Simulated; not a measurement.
# Angle-resolved view of the (110) face of bcc Rb (4-atom slab), part 2 of 2

Wanted: the bands by layer, the work function or ionisation potential, and valence spectra of the (110) face of bcc Rb (4-atom slab).

DFT, PBEsol, plane-wave PAW, default files, scalar-relativistic (the session's first sound run).

So far. Step 2 (The crystal that the slab is cut from): At the Fermi level the DOS is 0.90 states/eV a cell, and on the broadened curves Rb 5s holds 91 % of the total there.

### Step 3. Layer-resolved bands, DOS and potential (continued)

Regions along c: top from 17.9 to 23.9 Å, middle from 13.0 to 14.9 Å. The middle region lies between layers and holds no atom.

States with weight above 0.08 nearest the zero at (½,0) of the zone, within the window kept, -1.9 to 1.7 eV (levels that the program groups as degenerate share a row):

```csv
E (eV),"weight, total","weight, top","weight, middle"
0.36,1.00,0.15,0.21
0.71,1.00,0.35,0.01
0.84,1.00,0.14,0.22
0.93,1.00,0.27,0.00
1.12,1.00,0.15,0.37
1.13,1.00,0.34,0.10
1.27,1.00,0.15,0.11
```

States with weight above 0.08 nearest the zero at Γ of the zone, within the window kept, -1.9 to 1.7 eV (levels that the program groups as degenerate share a row):

```csv
E (eV),"weight, total","weight, top","weight, middle"
-1.89,1.00,0.15,0.21
-1.55,1.00,0.34,0.01
-0.98,1.00,0.32,0.18
-0.28,1.00,0.22,0.03
0.72,1.00,0.31,0.12
1.12,1.00,0.33,0.03
1.69,1.00,0.19,0.12
```

States with weight above 0.08 nearest the zero at (0,½) of the zone, within the window kept, -1.9 to 1.7 eV (levels that the program groups as degenerate share a row):

```csv
E (eV),"weight, total","weight, top","weight, middle"
0.06,2.00,0.27,0.48
0.27,2.00,0.65,0.04
0.92,2.00,0.63,0.38
1.40,2.00,0.64,0.11
```

States with weight above 0.08 nearest the zero at (½,½) of the zone, within the window kept, -1.9 to 1.7 eV (levels that the program groups as degenerate share a row):

```csv
E (eV),"weight, total","weight, top","weight, middle"
0.06,2.00,0.27,0.48
0.27,2.00,0.65,0.04
0.92,2.00,0.63,0.38
1.40,2.00,0.64,0.11
```

The largest force component on a free atom is 0.014 eV/Å, so the atoms are at rest for these settings too. At the Fermi level the DOS is 3.81 states/eV a cell, and on the broadened curves Rb 5s holds 91 % of the total there.

### Step 4. With LDA

This step: DFT, LDA, plane-wave PAW, default files, scalar-relativistic.

The run is repeated with LDA on the same cell, to see how much the levels hang on the functional.

input.yaml

```yaml
crystal:
  lattice:
    - [4.8540723882, 0.0, 0.0]
    - [-6.4720965176, 4.5764633361, 0.0]
    - [0.0, 0.0, 27.8900005257]
  atoms:
    - { symbol: Rb, position: [0.0, 0.0, 0.713158844] }
    - { symbol: Rb, position: [0.0, 0.5, 0.571052948] }
    - { symbol: Rb, position: [0.0, 0.0, 0.428947052] }
    - { symbol: Rb, position: [0.0, 0.5, 0.286841156] }
kpoints:
  mp_grid: { grid: [14, 14, 1] }
scf:
  occupations: { method: fermi_dirac, width: 0.05 }
  n_extra_bands: 8
hamiltonian:
  xc: lda
  pseudopotentials: { kind: paw }
output:
  forces: true
  write_potential: true
  volumetric_format: []
  eigenstates:
    kpoints:
      - [0.5, 0.0, 0.0]
      - [0.45833333, 0.0, 0.0]
      - [0.41666667, 0.0, 0.0]
      - [0.375, 0.0, 0.0]
      - [0.33333333, 0.0, 0.0]
      - [0.29166667, 0.0, 0.0]
      # [... 32 more points ...]
      - [0.05, 0.05, 0.0]
      - [0.025, 0.025, 0.0]
    e_range: [-8.0, 4.0]
    unfold:
      supercell_matrix: [[1, 0, 0], [0, 1, 0], [0, 0, 1]]
      layers:
        axis: 3
        edges: [0.143421, 0.357894, 0.464474, 0.535526, 0.642106, 0.856579]
```

Command:

```console
dft run input.yaml --threads 2 --pin off --max-ram 4096MiB --backend cpu --events-out ev --progress --plain --runs-dir out
```

Elapsed: 75 s, on 2 threads of Arm Neoverse N1, shared host; peak memory 1.1 GiB; 2.5 min of CPU time.

This step gave:

| Quantity | Value |
| --- | --- |
| free energy | -12682.7096 eV |
| energy at zero smearing | -12682.6939 eV |
| smearing term TS | 0.03144 eV |
| Fermi energy | 0.06967 eV |
| work function, upper face | 2.410 eV |
| work function, lower face | 2.410 eV |

A(k,E), total over k along the path and E. Zero: Fermi level.

Ten even steps from '0' (0.0 eV⁻¹) to '9' (8.6 eV⁻¹), each cell a mean:
```
445863222244643445765642221445
899632222245556322645422222355
665211222112333222254112222023
211211000123652112253110000225
000221212112442112312112222124
000122000222002342000321001220
000022222120000000000121221210
000002222200000000000022223100
000000222000000000000001221000
000000000000000000000000000000
000000000000000000000000000000
000000000000000000000000000000
000000000000000000000000000000
000000000000000000000000000000
000000000000000000000000000000
000000000000000000000000000000
000000000000000000000000000000
000000000000000000000000000000
000000000000000000000000000000
000000000000000000000000000000
000000000000000000000000000000
000000000000000000000000000000
```
Columns: k along the path (Å⁻¹) from 0 to 4.22 (not evenly spaced); rows upwards: E (eV) from -7.7 to 1.82.

Peaks of A(k,E) at the labelled points: for each region the eleven nearest the zero at most, each over 6 % of that point's highest, and the highest may be left out; weight and spread sum the levels within three half widths or 0.3 eV, so near peaks share levels. Peaks of the spectral function, the first 40 of 80 rows:

```csv
point,weight on,E (eV),A (1/eV),weight near the peak,rms spread of levels (eV)
"(½,0)",total,0.34,6.655,1,0
"(½,0)",total,0.7,7.29,3,0.119
"(½,0)",total,0.9,9.115,5,0.169
"(½,0)",total,0.98,9.533,5,0.169
"(½,0)",total,1.14,13.91,5,0.138
"(½,0)",total,1.28,8.18,4,0.109
"(½,0)",total,1.8,12.42,2,0.007
"(½,0)",top,0.34,1.032,0.149,0
"(½,0)",top,0.7,2.381,0.752,0.131
"(½,0)",top,0.98,2.322,1.245,0.182
"(½,0)",top,1.14,3.427,1.05,0.123
"(½,0)",top,1.28,1.441,0.913,0.103
"(½,0)",top,1.8,5.664,0.921,0.007
"(½,0)",middle,0.34,1.355,0.209,0
"(½,0)",middle,0.9,1.537,0.704,0.127
"(½,0)",middle,1.16,3.021,0.803,0.134
"(½,0)",middle,1.28,1.098,0.584,0.057
Γ,total,-1.9,6.526,1,0
Γ,total,-1.56,6.392,1,0
Γ,total,-0.98,6.457,1,0
Γ,total,-0.3,6.308,1,0
Γ,total,0.78,6.535,1,0
Γ,total,1.14,6.533,1,0
Γ,total,1.72,6.517,1,0
Γ,top,-1.9,1.03,0.153,0
Γ,top,-1.56,2.184,0.346,0
Γ,top,-0.98,2.098,0.326,0
Γ,top,-0.3,1.364,0.215,0
Γ,top,0.78,2.024,0.31,0
Γ,top,1.14,2.187,0.337,0
Γ,top,1.72,1.305,0.199,0
Γ,middle,-1.9,1.304,0.204,0
Γ,middle,-1.56,0.09,0.008,0
Γ,middle,-0.98,1.114,0.175,0
Γ,middle,-0.3,0.228,0.035,0
Γ,middle,0.78,0.746,0.116,0
Γ,middle,1.14,0.196,0.027,0
Γ,middle,1.72,0.846,0.131,0
"(0,½)",total,0.06,13.63,4,0.095
"(0,½)",total,0.24,13.39,4,0.095
```

From the Fermi level. Planar mean, electrostatic potential against z:

```csv
z (Å),"planar mean, electrostatic potential (eV)"
0,2.41
1,2.41
2,2.41
3,2.41
4,2.39
5,2.29
6,1.89
7,0.121
8,-8.79
9,0.465
10,2.02
11,0.265
12,-8.58
13,0.582
14,2.01
15,0.0976
16,-8.54
17,0.719
18,2.02
19,-0.0805
20,-8.44
21,0.505
22,1.96
23,2.31
24,2.39
25,2.41
26,2.41
27,2.41
```

The two runs compared:

```csv
quantity,this run,base run,difference
"work function, upper face (eV)",2.4103,2.284,0.126
"work function, lower face (eV)",2.4103,2.284,0.126
```

One result that differs is the work function, upper face, 2.41 eV against 2.28 eV.

### Step 5. Results

```yaml
work_function: 2.28 eV
```

**Reading.** The Fermi level of the (110) face of bcc Rb (4-atom slab) lies 2.28 eV below the vacuum. At 21.2 eV the valence spectrum has its highest listed peak within 10.8 eV at 0.1 eV (Rb 5s). The shell named is the one with most of the intensity, cross sections included, not always the one with most states there. In the main run, from 1486.7 eV towards hard X-rays the Rb 4s share grows by 19 points, as its cross section falls more slowly with photon energy than those of the shells it gains on. With LDA, the work function moves from 2.28 to 2.41 eV. Small or evenly spaced maxima in the DOS and spectra can be ripples of the k-mesh or the slab's few quantum-well levels. The slab's own atoms span 11.9 Å, so bulk bands appear as a few quantum-well levels, and states of the two faces can mix.

[Logs are printed without paths, hosts, clocks, repeated set-up lines and the standing remarks that a program may print on its own settings, such as how far it seeks lower states.]

[Hosts, paths, dates, database ids (printed as entryN), source tags and the programs' standing remarks are cut or masked in the printed files.]

[Maps of the electrostatic potential energy from the program leave out the sawtooth potential of an applied field or a dipole correction, so their vacuum need not be flat; work functions include it.]
